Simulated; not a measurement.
**One crystal, many levels of theory: GaS (layers cut from the bulk crystal)**

Aim: the gap of GaS (layers cut from the bulk crystal) at several levels of theory on one structure, with the time that each takes.

Program: an electronic-structure code. Level of theory: density functionals, hybrids and G0W0, plane waves, PAW. Results are calculated unless marked as measured.

Most raw output is cut from this account.

## (1) Starting point

The cell holds 4 atoms: 2 S and 2 Ga. Its edges and angles: a = 3.592 Å, b = 3.592 Å, c = 32.500 Å, α = 90.0°, β = 90.0°, γ = 120.0°. It derives from GaS. Vacuum lies along c.

The structure was relaxed with PBE-D3(BJ). At the settings of the band run the largest force is still 0.08 eV/Å. The runs that relaxed it are not among those shown. The Coulomb interaction is cut off across the vacuum.

## (2) PBE on the 6×6×1 mesh

The cheap functional maps the bands first; the places of the edges decide which points the dearer methods must see.

This step: DFT, PBE, plane waves, PAW; PAW set soft_1.

Contents of input.yaml:

```yaml
crystal:
  lattice:
    - [3.5916923654, 0.0, 0.0]
    - [-1.7958461827, 3.110496831, 0.0]
    - [0.0, 0.0, 32.5]
  atoms:
    - { symbol: S, position: [0.6666666667, 0.3333333333, 0.4286918866] }
    - { symbol: Ga, position: [0.3333333333, 0.6666666667, 0.4623077254] }
    - { symbol: Ga, position: [0.3333333333, 0.6666666667, 0.5376922746] }
    - { symbol: S, position: [0.6666666667, 0.3333333333, 0.5713081134] }
  periodic: [true, true, false]
kpoints:
  mp_grid: { grid: [6, 6, 1] }
  band_path:
    path:
      - [0, 0, 0]
      - [0.5, 0, 0]
      - [0.3333333333333, 0.3333333333333, 0]
      - [0, 0, 0]
    npoints: 10
hamiltonian:
  xc: pbe
  pseudopotentials: { kind: paw, paw: { folder: soft_1 } }
scf:
  occupations: { method: fermi_dirac, width: 0.02 }
  n_extra_bands: 5
output:
  eigenvalues: true
  forces: true
  stress: true
  write_density: true
  write_potential: true
  elf: true
  volumetric_format: npy
```

On the command line:

```console
> dft run input.yaml --threads 4 --pin off --max-ram 17510MiB --backend cpu --events-out ev --progress --plain --runs-dir out
```

Elapsed: 4.7 s, on 4 threads of Arm Neoverse V2, shared host; peak memory 0.61 GiB.

This step gave:

```yaml
filled_bands: 19
gap: 2.537 eV
valence_top_at: k = (0.100, 0.100, 0.000)
conduction_bottom_at: M
least_direct_gap: 2.713 eV
cell_height: 32.5 Å
thickness_between_outer_atoms: 4.635 Å
ionisation_potential_top_face: 6.263 eV
electron_affinity_top_face: 3.725 eV
```

The gap is indirect, with the least direct gap 0.18 eV higher.

## (3) PBE+SOC on the 6×6×1 mesh

Spin-orbit coupling can split or shift the edges; a non-collinear run measures by how much.

This step: DFT, PBE with spin-orbit coupling, plane waves, PAW; PAW set soft_1.

Contents of input.yaml:

```yaml
crystal:
  lattice:
    - [3.5916923654, 0.0, 0.0]
    - [-1.7958461827, 3.110496831, 0.0]
    - [0.0, 0.0, 32.5]
  atoms:
    - { symbol: S, position: [0.6666666667, 0.3333333333, 0.4286918866] }
    - { symbol: Ga, position: [0.3333333333, 0.6666666667, 0.4623077254] }
    - { symbol: Ga, position: [0.3333333333, 0.6666666667, 0.5376922746] }
    - { symbol: S, position: [0.6666666667, 0.3333333333, 0.5713081134] }
  periodic: [true, true, false]
kpoints:
  mp_grid: { grid: [6, 6, 1] }
  band_path:
    path:
      - [0.0, 0.0, 0.0]
      - [0.5, 0.0, 0.0]
      - [0.3333333333, 0.3333333333, 0.0]
      - [0.1, 0.1, 0.0]
    npoints: 1
hamiltonian:
  xc: pbe
  pseudopotentials: { kind: paw_fr, paw: { folder: soft_1 } }
scf:
  occupations: { method: fixed }
  n_extra_bands: 10
magnetization:
  noncollinear: true
  spin_orbit: true
output:
  eigenvalues: true
  forces: true
  stress: true
```

Run time: 15 s. Hardware: 4 threads; peak memory 1.6 GiB.

This step gave:

```
gap                             : 2.535 eV
valence top at                  : k = (0.100, 0.100, 0.000)
conduction bottom at            : M
least direct gap                : 2.710 eV
cell height                     : 32.5 Å
thickness between outer atoms   : 4.635 Å
ionisation potential (top face) : 6.260 eV
electron affinity (top face)    : 3.725 eV
```

The gap is that of PBE.

## (4) HSE06 on the 6×6×1 mesh

HSE06 mixes in a quarter of exact exchange at short range. Exchange couples all pairs of k points, which makes a full band path dear, so levels are read on the mesh and at chosen points.

This step: DFT, HSE06, plane waves, PAW; PAW set soft_1.

Changes to input.yaml since step 3:

```diff
@@ -21,13 +21,8 @@
 hamiltonian:
-  xc: pbe
-  pseudopotentials: { kind: paw_fr, paw: { folder: soft_1 } }
+  xc: hse06
+  pseudopotentials: { kind: paw, paw: { folder: soft_1 } }
 scf:
   occupations: { method: fixed }
-  n_extra_bands: 10
-magnetization:
-  noncollinear: true
-  spin_orbit: true
+  n_extra_bands: 5
 output:
   eigenvalues: true
-  forces: true
-  stress: true
```

Wall time 65 s (4 threads); peak memory 4.7 GiB; 4.1 min of CPU time.

Numbers from this step:

```
gap                             : 3.298 eV
valence top at                  : k = (0.100, 0.100, 0.000)
conduction bottom at            : M
least direct gap                : 3.737 eV
ionisation potential (top face) : 6.871 eV
electron affinity (top face)    : 3.573 eV
```

The gap stands +0.76 eV against PBE.

## (5) G0W0@PBE, 6×6×1 mesh, 291 empty bands, screening to 50 eV, PAW set soft_1 files

G0W0 replaces the xc potential by the self-energy, built once from these orbitals. Only a window of levels is corrected, while the sums run over the empty bands that the input names. This step takes PAW set soft_1 files.

This step: G0W0 on PBE, plane waves, PAW; PAW set soft_1.

Changes to input.yaml since step 4:

```diff
@@ -13,11 +13,4 @@
   mp_grid: { grid: [6, 6, 1] }
-  band_path:
-    path:
-      - [0.0, 0.0, 0.0]
-      - [0.5, 0.0, 0.0]
-      - [0.3333333333, 0.3333333333, 0.0]
-      - [0.1, 0.1, 0.0]
-    npoints: 1
 hamiltonian:
-  xc: hse06
+  xc: pbe
   pseudopotentials: { kind: paw, paw: { folder: soft_1 } }
@@ -25,4 +18,8 @@
   occupations: { method: fixed }
-  n_extra_bands: 5
-output:
-  eigenvalues: true
+  convergence: { dr2_threshold: 1.0e-10 }
+gw:
+  n_empty_bands: 291
+  ecut_chi: 50.0
+  qp_bands: [v2, c2]
+  qp_kpoints: band_edges
+  screening: { model: contour_deformation }
```

Wall time 2 min (4 threads); peak memory 2.8 GiB.

This step gave:

- bands summed: 310
- plane waves in the screening matrix: 277
- G0W0 gap on the mesh: 3.788 eV
- k of the valence top: 0, 0.1667, 0
- k of the conduction bottom: 0, -0.5, 0
- starting gap on the mesh: 2.543 eV
- least direct G0W0 gap on the computed points: 4.380 eV

The gap on the mesh goes from 2.54 eV to 3.79 eV, a correction of +1.24 eV. Between the two edge states, bare exchange in place of the xc potential would open the gap by 6.08 eV, and correlation takes back 4.83 eV.

## (6) All levels together

Times are wall times on 4 threads of Arm Neoverse V2, shared host, good to a factor of about two. G0W0 rows are gaps on the mesh, lowered by the amount that the mesh misses the start's edges, a rough step that assumes the same correction there, and left as they are where G0W0 moved an edge. Each GW time includes its own self-consistent start, and the row with a band path holds that path's cost.

```csv
level,mesh,"empty bands, cutoff",gap (eV),least direct gap (eV),time
PBE,6×6×1,-,2.54,2.71,4.7 s
PBE+SOC,6×6×1,-,2.54,2.71,15 s
HSE06,6×6×1,-,3.30,3.74,65 s
G0W0@PBE,6×6×1,"291, 50 eV",3.78,-,2 min
```

## (7) Summary of results

```
PBE              : 2.54 eV
PBE+SOC          : 2.54 eV
HSE06            : 3.30 eV
G0W0@PBE         : 3.78 eV (310 bands)
how G0W0 is read : gap on the mesh, lowered by the amount that the mesh misses the start's edges, a rough step that assumes the same correction there
known limits     : not at the basis limit; coarse mesh for a sheet; no spin-orbit coupling
```

No functional comes within 0.25 eV of G0W0@PBE. Of the functionals, HSE06 lies nearest G0W0@PBE (−0.48 eV). Spin-orbit coupling changes the PBE gap by −0.002 eV; only rows marked SOC hold it. Bands and cutoff are finite, so the gap is not at the basis limit. The miss can reach some tenths of an eV and take either sign; the mesh is an error of its own. The mesh in the plane is coarse for a sheet; gap and any exciton binding can still move on denser ones.

[Paths, hosts, dates, memory and timing lines, banners, echoed tables and standing remarks are left out of the program output.]

[Logs are printed without paths, hosts, clocks, repeated set-up lines and the standing remarks that a program may print on its own settings, such as how far it seeks lower states.]

[Runs of the session that timed out or met a known fault of the program may be left out.]

[Cells called generated may have been cut or substituted from an entry of the Crystallography Open Database or the Materials Project.]

[Hosts, paths, dates, database ids (printed as entryN), source tags and the programs' standing remarks are cut or masked in the printed files.]
